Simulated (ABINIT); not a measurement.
```
! title: Mo (Im-3m): electron-phonon coupling
! method: DFT PBE, scalar-relativistic, plane waves, PseudoDojo norm-conserving pseudopotentials
! program: ABINIT 10.8.3
! settings of one run: cutoff 36 Ha, 12×12×12 k-mesh, nonlocal form Legendre, Gaussian occupations, smearing width 0.01 Ha, tolvrs 1.00e-10, 4×4×4 q-mesh
! notes: The program’s warnings: ASR/=0 not allowed with q/=0 => ASR reset to 0 locally 
. The base run prints -0.57 GPa, mostly the error of a finite basis; the relaxation, with a smoothed and higher cutoff, had brought the cell to rest. These are harmonic frequencies at zero temperature: anharmonic shifts and linewidths and thermal expansion are left out. In a metal the frequencies hang on the k mesh and the smearing, most of all near Kohn anomalies.
! space group after relaxation: Im-3m
! volume per atom: 15.8 Å³
! q mesh: 4×4×4
! lowest mode on the q mesh (acoustic ones at the zone centre apart): 114 cm⁻¹
! zero-point energy per atom: 35.4 meV
! heat capacity at 300 K: 23.2 J/(mol atoms K)
! vibrational entropy at 300 K: 28.8 J/(mol atoms K)
! electron-phonon coupling constant: 0.407
! logarithmic mean frequency weighted by the coupling: 273.1 K
! density of states at the Fermi level: 0.586 states/eV/cell
! imaginary modes on the q mesh: none
CELL_PARAMETERS angstrom
-1.58068 1.58068 1.58068
1.58068 -1.58068 1.58068
1.58068 1.58068 -1.58068
ATOMIC_POSITIONS crystal
Mo 0.00000 0.00000 0.00000
```

Measured cost of this study's runs, whether or not they are used above (ABINIT, PBE, Mo, 1 atom), on shared hosts:

| run | k-mesh | cutoff | q-mesh | hardware | runs | wall time |
| --- | --- | --- | --- | --- | --- | --- |
| single point | 8×8×8 | 36 Ha | – | 8 MPI ranks of Arm Neoverse V2 | 1 | 2.7 s |
| relax cell and atoms | 12×12×12 | 44 Ha | – | 8 MPI ranks of Arm Neoverse V2 | 1 | 20 s |
| single point | 12×12×12 | 36 Ha | – | 8 MPI ranks of Arm Neoverse V2 | 1 | 5.1 s |
| zone-centre linear response | 12×12×12 | 36 Ha | – | 8 MPI ranks of Arm Neoverse V2 | 1 | 9.8 s |
| phonons by linear response | 12×12×12 | 36 Ha | 4×4×4 | 8 MPI ranks of Arm Neoverse V2 | 1 | 13 min |
| phonon dispersion | 12×12×12 | 36 Ha | 4×4×4 | 1 thread of Arm Neoverse V2 | 1 | 0.53 s |
| phonon density of states | 12×12×12 | 36 Ha | 4×4×4 | 1 thread of Arm Neoverse V2 | 1 | 0.68 s |
| non-self-consistent bands | 36×36×36 | 36 Ha | – | 8 MPI ranks of Arm Neoverse V2 | 1 | 44 s |
| electron-phonon coupling | 36×36×36 | 36 Ha | 4×4×4 | 8 MPI ranks of Arm Neoverse V2 | 3 | 2.3 to 8.1 min each |

Each time is that of one step. Some steps read the files of earlier runs, which need not all be listed here.

[Host names and launcher messages were left out of these logs when they were recorded.]

[Logs are printed without paths, hosts, clocks, repeated set-up lines and the standing remarks that a program may print on its own settings, such as how far it seeks lower states.]

[Hosts, paths, dates, database ids (printed as entryN), source tags and the programs' standing remarks are cut or masked in the printed files.]
